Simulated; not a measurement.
# V_O (site 1) in LiLaO2 (P2_1/c), charge +1, part 2 of 2

Aim: the structure, spin and electronic states of V_O (site 1) in LiLaO2 (P2_1/c) with charge +1. The model is a cell of 64 host atoms with 1 O taken out.

Plane-wave PAW DFT, PBEsol; relaxation and single points of a defect supercell at fixed charge in a uniform background.

So far: Starting point; Geometry, PBEsol.

**2. Geometry, PBEsol (continued)**

Level of this step: plane-wave PAW DFT, PBEsol; relaxation of all atoms of a defect supercell at fixed charge in a uniform background.

Relaxation path:

| step | energy less that of the first step (eV) | largest force component (eV/Å) |
| --- | --- | --- |
| 1 | 0.0000 | 1.4313 |
| 2 | -0.4897 | 1.5465 |
| 3 | -0.9817 | 1.0171 |
| 4 | -1.1244 | 0.3336 |
| 5 | -1.1516 | 0.0609 |
| 6 | -1.1545 | 0.0357 |
| 7 | -1.1573 | 0.0303 |
| 8 | -1.1588 | 0.0248 |
| 9 | -1.1543 | 0.1611 |
| 10 | -1.1619 | 0.0274 |
| 11 | -1.1679 | 0.0634 |
| 12 | -1.1881 | 0.1291 |
| 13 | -1.2213 | 0.0795 |
| 14 | -1.1972 | 0.2982 |
| 15 | -1.2311 | 0.0375 |
| 16 | -1.2381 | 0.0354 |
| 17 | -1.2455 | 0.0839 |
| 18 | -1.2439 | 0.0780 |
| 19 | -1.2491 | 0.0340 |
| 20 | -1.2520 | 0.0190 |

Relaxation steps 9, 14, 18 were tried and not accepted.

The atoms that moved most (Å, from the sites as typed, ahead of the random displacement, the mean shift of all atoms taken out):

| atom | dx | dy | dz | length |
| --- | --- | --- | --- | --- |
| Li1 | 0.177 | -0.116 | 0.767 | 0.795 |
| Li10 | -0.152 | -0.052 | -0.487 | 0.513 |
| Li7 | 0.132 | 0.070 | -0.087 | 0.173 |
| O42 | 0.146 | 0.018 | 0.089 | 0.173 |
| Li11 | -0.046 | -0.007 | -0.148 | 0.155 |
| La23 | -0.060 | 0.110 | 0.058 | 0.138 |
| O33 | -0.050 | -0.040 | -0.111 | 0.128 |
| La25 | -0.066 | -0.053 | -0.084 | 0.120 |

The largest force component ends at 0.0190 eV/Å, within the tolerance of 0.02 eV/Å. The energy fell by 1.25 eV, counted from the randomly displaced start.

Neighbours of the ideal centre at the end:

```
atom  distance (Å)
 Li7         2.137
 Li1         2.316
La23         2.538
La25         2.566
La17         2.598
 O40         2.932
Li12         2.954
 O42         2.958
```

**3. Single point on the relaxed structure**

Defect states can disperse in a cell of this size, so the energy is taken again at a 2×2×2 shifted mesh, on the relaxed structure. This run also reports how far each state near the gap is spread, and the spin density at the nuclei.

The sampling is now a 2×2×2 shifted mesh.

Contents of qp1_M1.point/input.yaml:

```yaml
crystal:
  checkpoint: "../qp1_M1.relax.run"
  host: checkpoint
total_charge: 1
basis:
  ecutwfc: 420
  xc_grid: 2
hamiltonian:
  xc: pbesol
kpoints:
  mp_grid: { grid: [2, 2, 2], shift: [0.5, 0.5, 0.5] }
magnetization:
  spin_polarized: true
  initial_magnetization: 1
  spin_locking: { lock_magnetization: hard }
scf:
  occupations: { method: fermi_dirac, width: 0.01 }
  max_iter: 100
output:
  forces: true
  eigenvalues: true
  charged_corrections:
    epsilon: [4.5, 4.58, 4.51]
    static_epsilon: [[20.94, 0.0, 1.74], [0.0, 19.87, 0.0], [1.74, 0.0, 23.55]]
    defect_position: [0.416717, 0.315001, 0.528692]
  eigenstates: { localisation: true }
  populations: true
  efg: {}
checkpoint:
  read: "../qp1_M1.relax.run"
  write: "../qp1_M1.point.run"
  compress: false
  write_wavefunctions: false
  write_every: 100000
```

Started as:

```
> dft run input.yaml --threads 4 --pin off --max-ram 7536MiB --backend cpu --events-out ev --progress --plain --runs-dir out
```

Numbers of over 12 decimals in the logs are rounded to 6 here.

What it wrote:

```text
[...]
crystal.checkpoint: the structure is that of <dir>, a `relax` run, at its step 20: its result, under pbesol at a charge of 1 e; 63 atoms read, 0 with a starting moment; crystal.structure_sha256 for this input is
La: projections on atomic orbitals take those of the free atom [Kr 4d10] 4f0 5s2 5p6 5d1 6s2, of charge +0.00 (hamiltonian.pseudopotentials.projection_atoms); the dataset's partial waves leave at most 1.9e-5 of an orbital's norm unspanned inside its sphere
La: output.efg is read without spin–orbit coupling, which moves field gradients at and beside such atoms by some per cent and up to a factor of two; PAW files take it under magnetization.noncollinear and magnetization.spin_orbit
[...]
Crystal: 63 atoms, lattice volume = 819.245 Å³
Basis set: ecut = 420 eV, 16015 PW (Γ), exchange–correlation on 150×128×150 points (8 copies of the dense FFT grid, shifted against one another)
Bands: 268, of which v1, the nominal top of the filled ones, is band 205 counted from 1 (204 counted from 0)
Symmetry: 1 space group operations
[...]
k-points: 4 of 8 (time reversal used)
[...]
Stability of the state it starts from, as read at its close in the collinear treatment: not read negative (Ritz values of 1 − χ₀K, real part plus size of imaginary part, from 0.99 to 1.2, by its mixing steps under no symmetry); [...]
Starting moments: Σ|m| = 1 μB on 63 of 63 sites; this step starts from the density that it was given
[...]
iter 1 solved again at ethr=1.26e-7 eV; its pass at ethr=3.10e-3 eV (dr2=5.15e-4 eV) is discarded
[...]
SCF iter   7: F=-119323.552973 eV  HF=-119323.552973 eV  |F-HF|=5.53e-10  |Δ(HF+E_count)|=   4.58e-9  Δρ=2.10e-7 (↑1.84e-7 ↓2.10e-7)  dr2=1.11e-9  dr2_m=9.19e-11  M=1.000 μB ∫|m|=1.027 μB  ethr=2.36e-12  ⟨swp⟩=2.5  Hψ=3816  notcnv=0
SCF 1 converged in 7 iterations: F = -119323.552973 eV  dr2 = 1.11e-9
[...]
SCF converged after 7 iterations
[...]
Magnetization: 1.0000 μB (205.0000 up, 204.0000 down)
Absolute magnetization: 1.0279 μB (∫|ρ↑−ρ↓|, with the PAW one-centre terms)
[...]
Per-site moments (μB) at R_I (Å): [(0.015331, 0.799626), (3.508350633113648e-5, 0.783151), (2.5092123902034814e-5, 0.770409), [... 60 left out ...]
Free energy (F): -119323.552973 eV
[...]
Internal energy: -119323.552973 eV  (E = F + TS)
E sigma→0 (E₀):  -119323.552973 eV
Fermi energy:    11.377248 (↑ 11.487460, ↓ 10.245556) eV
[...]
--- Forces (eV/Å), atoms counted from 1 ---
  atom   1  Li    -0.00498247    -0.00567357    -0.00514952
  atom   2  Li    -0.00185327    -0.00010123    -0.00022811
  [... 4 atoms left out ...]
  atom   7  Li     0.00140934     0.00380149    -0.00022979
  [... 4 atoms left out ...]
  atom  12  Li     0.00063944     0.00028541     0.00086221
  [... 4 atoms left out ...]
  atom  17  La     0.00989574    -0.01592724    -0.00727247
  [... 5 atoms left out ...]
  atom  23  La     0.00814530     0.01044932     0.00187503
  [... 1 atom left out ...]
  atom  25  La     0.00024282    -0.01243902    -0.00004359
  [... 14 atoms left out ...]
  atom  40  O     -0.00240874    -0.00363941    -0.00522492
  [... 1 atom left out ...]
  atom  42  O      0.00282024     0.00086427     0.00067960
  [... 6 atoms left out ...]
  atom  49  O     -0.00922065     0.01696493    -0.00365520
  [... 12 atoms left out ...]
  atom  62  O     -0.00463717    -0.00401972    -0.00157260
  [... 1 atom left out ...]
  max |Σ_I F_I| component: 1.05e-5 eV/Å
--- PAW observables at the nuclei: V_zz in 10²¹ V/m², potentials from the cell's mean, atoms counted from 1 ---
  atom   1  Li V_zz =    +0.231857   η = 0.4588   by run symmetry: allowed
            electrostatic potential = -173.991498 V   contact ρ = 93.141006 e/Å³   contact ρ_s (e/Å³): all electrons +0.130138, valence +0.126350
  [... 10 lines on atoms farther from the defect left out ...]
  atom   7  Li V_zz =    -0.320071   η = 0.8834   by run symmetry: allowed
[...]
atom  12  Li V_zz =    -0.065197   η = 0.4324   by run symmetry: allowed
[...]
atom  17  La V_zz =   +15.205221   η = 0.4792   by run symmetry: allowed
[...]
atom  23  La V_zz =   +19.737224   η = 0.6108   by run symmetry: allowed
[...]
atom  25  La V_zz =   -15.008713   η = 0.7710   by run symmetry: allowed
[...]
atom  40  O  V_zz =    +1.353503   η = 0.9301   by run symmetry: allowed
[...]
atom  42  O  V_zz =    +1.607667   η = 0.6333   by run symmetry: allowed
[...]
atom  49  O  V_zz =    +1.573528   η = 0.1890   by run symmetry: allowed
[...]
atom  62  O  V_zz =    +1.944992   η = 0.2151   by run symmetry: allowed
[...]
--- Charged-cell corrections in eV (Makov–Payne, q = +1.000 e, ε = [4.500, 4.580, 4.510] of the electrons, [[20.940, 0.000, 1.740], [0.000, 19.870, 0.000], [1.740, 0.000, 23.550]] with the ions) ---
[...]
F Makov-Payne    = n/a  (the rows are of the electrons' constant alone; dft place-levels tells what screens the charge)
[...]
--- Band table (eV; the first three rows and the last of 8) ---
[...]
[... further k-points left out ...]
--- Löwdin populations: 63 sites ---
  site symbol       q [e]    m [muB]
     0     Li      2.3124     0.0923
     1     Li      2.2573     0.0014
  [... 4 atoms left out ...]
     6     Li      2.2955     0.0537
  [... 4 atoms left out ...]
    11     Li      2.2695     0.0165
  [... 4 atoms left out ...]
    16     La     10.2768     0.1776
  [... 5 atoms left out ...]
    22     La     10.2986     0.2167
  [... 1 atom left out ...]
    24     La     10.2657     0.1756
  [... 14 atoms left out ...]
    39      O      6.6636     0.0064
  [... 1 atom left out ...]
    41      O      6.5794    -0.0006
  [... 6 atoms left out ...]
    48      O      6.7245    -0.0019
  [... 12 atoms left out ...]
    61      O      6.7349     0.0003
  [... 1 atom left out ...]
  spilling = 0.004552 (of n_electrons = 409.000000)
```

Wall time 2.5 min (4 threads of Arm Neoverse V2, shared host); peak memory 4.8 GiB; 9.4 min of CPU time.

In the SCF lines HF is the Harris–Foulkes energy and dr2 the Hartree energy of the density residual, in eV; the loop may stop once dr2 is under the threshold and the program's other checks hold. Hψ counts applications of the Hamiltonian.

Under PBEsol at a 2×2×2 shifted mesh the largest force component on this structure is 0.02 eV/Å.

From eigenstates.tsv, first k-point; energies on the run's zero. The participation number counts the atoms that a state is spread over, of 63; bands count from 0.

| spin | band | energy (eV) | occupation | participation | largest share on | share |
| --- | --- | --- | --- | --- | --- | --- |
| down | 198 | 8.236 | 1.00 | 30.0 | O46 | 0.06 |
| down | 199 | 8.290 | 1.00 | 26.2 | O50 | 0.12 |
| down | 200 | 8.302 | 1.00 | 31.8 | O37 | 0.06 |
| down | 201 | 8.327 | 1.00 | 26.9 | O48 | 0.08 |
| down | 202 | 8.422 | 1.00 | 25.7 | O33 | 0.10 |
| down | 203 | 8.463 | 1.00 | 31.8 | O37 | 0.05 |
| down | 204 | 11.959 | 0.00 | 12.3 | Li1 | 0.16 |
| down | 205 | 12.404 | 0.00 | 32.2 | La23 | 0.09 |
| down | 206 | 12.622 | 0.00 | 37.4 | La24 | 0.07 |
| down | 207 | 12.666 | 0.00 | 38.3 | La20 | 0.06 |
| down | 208 | 12.701 | 0.00 | 40.5 | La21 | 0.05 |
| up | 199 | 8.286 | 1.00 | 26.0 | O50 | 0.12 |
| up | 200 | 8.298 | 1.00 | 31.8 | O37 | 0.06 |
| up | 201 | 8.323 | 1.00 | 26.9 | O48 | 0.08 |
| up | 202 | 8.417 | 1.00 | 25.9 | O33 | 0.10 |
| up | 203 | 8.459 | 1.00 | 31.6 | O37 | 0.05 |
| up | 204 | 10.827 | 1.00 | 9.6 | Li1 | 0.20 |
| up | 205 | 12.171 | 0.00 | 20.5 | La23 | 0.13 |
| up | 206 | 12.591 | 0.00 | 39.2 | La24 | 0.07 |
| up | 207 | 12.645 | 0.00 | 39.0 | La28 | 0.06 |
| up | 208 | 12.687 | 0.00 | 41.2 | La21 | 0.05 |
| up | 209 | 12.741 | 0.00 | 39.6 | La25 | 0.06 |

Under PBEsol at the first k-point of a 2×2×2 shifted mesh, the highest filled state is spin up, spread over 10 of 63 atoms, and the lowest empty one, 1.13 eV above it, is spin down, spread over 12 of 63 atoms.

Valence electrons by atom (Löwdin), nearest atoms first, with the excess over far atoms of the same element, which can also hold differences between inequivalent host sites (the log counts sites from 0):

| atom | distance from the centre (Å) | electrons | excess |
| --- | --- | --- | --- |
| Li7 | 2.14 | 2.296 | 0.039 |
| Li1 | 2.32 | 2.312 | 0.056 |
| La23 | 2.54 | 10.299 | 0.083 |
| La25 | 2.57 | 10.266 | 0.050 |
| La17 | 2.60 | 10.277 | 0.061 |
| O40 | 2.93 | 6.664 | -0.029 |
| Li12 | 2.95 | 2.269 | 0.013 |
| O42 | 2.96 | 6.579 | -0.114 |

The atoms' spheres hold 0.18 of the 1 μB, none over 0.04 μB.

Contact couplings A = (2/3) μ0 ge μB gN μN ρs / (2S h), for each element's most abundant magnetic isotope:

```csv
atom,isotope,distance from the centre (Å),contact spin density (e/Å³),A (MHz)
La23,139La,2.54,2.71,255.1
La17,139La,2.60,1.99,187.6
La25,139La,2.57,1.63,154.1
Li1,7Li,2.32,0.130,33.5
Li7,7Li,2.14,0.0832,21.4
La28,139La,4.03,0.149,14.0
La30,139La,4.81,0.112,10.6
O47,17O,4.90,0.0815,-7.3
O40,17O,2.93,0.0743,-6.7
La32,139La,4.15,0.0692,6.5
```

From the caveats of place-levels on the PBEsol run of this state at a 2×2×2 shifted mesh, each cut to its opening words:

- charge +1 (1 μB): its displacements don't fall off away from the defect: farther atoms stand 0.048 Å off the host's places

**4. Summary of results**

```
charge                                                                 : +1
total moment                                                           : 1.00 μB, locked in the input
energy gained in the first finished relaxation of this state as set up : 1.25 eV, from the randomly displaced start
largest displacement from the ideal sites                              : 0.80 Å
atoms nearest to the centre                                            : Li 2.14, Li 2.32, La 2.54, La 2.57, La 2.60, O 2.93, Li 2.95, O 2.96 Å
correction by place-levels, image charge and alignment (PBEsol)        : -0.01 eV
highest filled state at the first k-point                              : spin up, spread over 10 of 63 atoms
lowest empty state at the first k-point                                : 1.13 eV above it, spin down, spread over 12 of 63 atoms
largest contact hyperfine coupling                                     : 255 MHz (139La, La23)
```

At charge +1 the cell relaxes by 1.25 eV from its start (a figure that depends in part on that start) in its first finished relaxation; after the last one (PBEsol) atoms stand up to 0.80 Å from the ideal sites; at the first k-point the highest filled state is spread over 10 of 63 atoms and the lowest empty one lies 1.13 eV above it. place-levels (PBEsol) holds charge +1 at 1 μB, and puts (+2/+1) at 2.10 eV and (+1/0) at 2.95 eV above the valence top, with a gap of 3.74 eV. The energy fell by 1.252 eV from the randomly displaced start; against the sites as typed, Li1 ends farthest off, by 0.80 Å, once the mean shift is taken out. Against a neutral run at the same places, place-levels reads the difference in charge as narrow (1.15 Å where it is widest against the cell, wide from 1.27 Å); the carrier so read can be that of either run. Keep in mind: PBEsol makes the gap too small and tends to spread out bound carriers; spin–orbit coupling, which can matter with heavy atoms, is left out.

[Logs are printed without paths, hosts, clocks, repeated set-up lines and the standing remarks that a program may print on its own settings, such as how far it seeks lower states.]

[Hosts, paths, dates, database ids (printed as entryN), source tags and the programs' standing remarks are cut or masked in the printed files.]

[A defect's name tells the site on which it was built; relaxed atoms can leave that site.]

[For some hosts the program warned that the k-mesh of the response run may be too coarse for force constants and the static dielectric constant; such warnings are not shown here.]
